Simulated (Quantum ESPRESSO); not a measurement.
## BaTiO3: pressure against volume, fitted and tested on a withheld row

System: BaTiO3, 1 Ba, 1 Ti and 3 O in the cell, space group Pm-3m. From the study “BaTiO3 (Pm-3m): modes at Γ and the response to a field”.

Method: DFT PBE, scalar-relativistic, plane waves, GBRV ultrasoft pseudopotentials (Quantum ESPRESSO 7.5). Settings shared by all rows: cutoff 55 Ry, 8×8×8 k-mesh, fixed occupations, SCF threshold 1.00e-12 Ry. Spin-orbit coupling is left out, which can matter for the heavy elements here.

Each row is one run; the cell is scaled evenly and the fractional positions agree within 0.0002.

The table, with one value held back (times on 4 MPI ranks of Arm Neoverse V1, shared host):

```
volume (Å³/atom)  pressure (GPa)  time
          12.281           11.47  31 s
          12.672               ?  48 s
          13.064           -0.12  38 s
          13.456           -4.62  59 s
          13.848           -8.43  59 s
```

**Question.** Fit the rows given and predict the pressure at volume = 12.672 Å³/atom.

**Law.** The bulk modulus is B = −dP/d ln V, and it changes with volume, so the pressure is fitted as a parabola in u = ln(V/13.064). In symbols, P = c0 + c1 u + c2 u², with pressure in GPa.

**Fit.** Least squares on 4 rows gives c0 = -0.10572, c1 = -164.323 and c2 = 370.982.

```
volume (Å³/atom)          u  computed     fit  computed − fit
          12.281  -0.061807     11.47  11.468           0.002
          13.064          0     -0.12  -0.106          -0.014
          13.456   0.029565     -4.62  -4.640           0.020
          13.848    0.05828     -8.43  -8.422          -0.008
```

At V = 13.064, where u = 0, the slope gives B = −dP/d ln V = 164 GPa. The fit crosses zero pressure at u = -6.4e-4, V = 13.06 Å³/atom.

**Prediction.** At volume = 12.672 Å³/atom, u = -0.030466, so the law predicts 5.245 GPa. The computed value is 5.19 GPa, 0.055 below the prediction (1.0 % of it). The row lies between fitted rows, so this is an interpolation.

[Host names and launcher messages were left out of these logs when they were recorded.]

[Logs are printed without paths, hosts, clocks, repeated set-up lines and the standing remarks that a program may print on its own settings, such as how far it seeks lower states.]

[Hosts, paths, dates, database ids (printed as entryN), source tags and the programs' standing remarks are cut or masked in the printed files.]
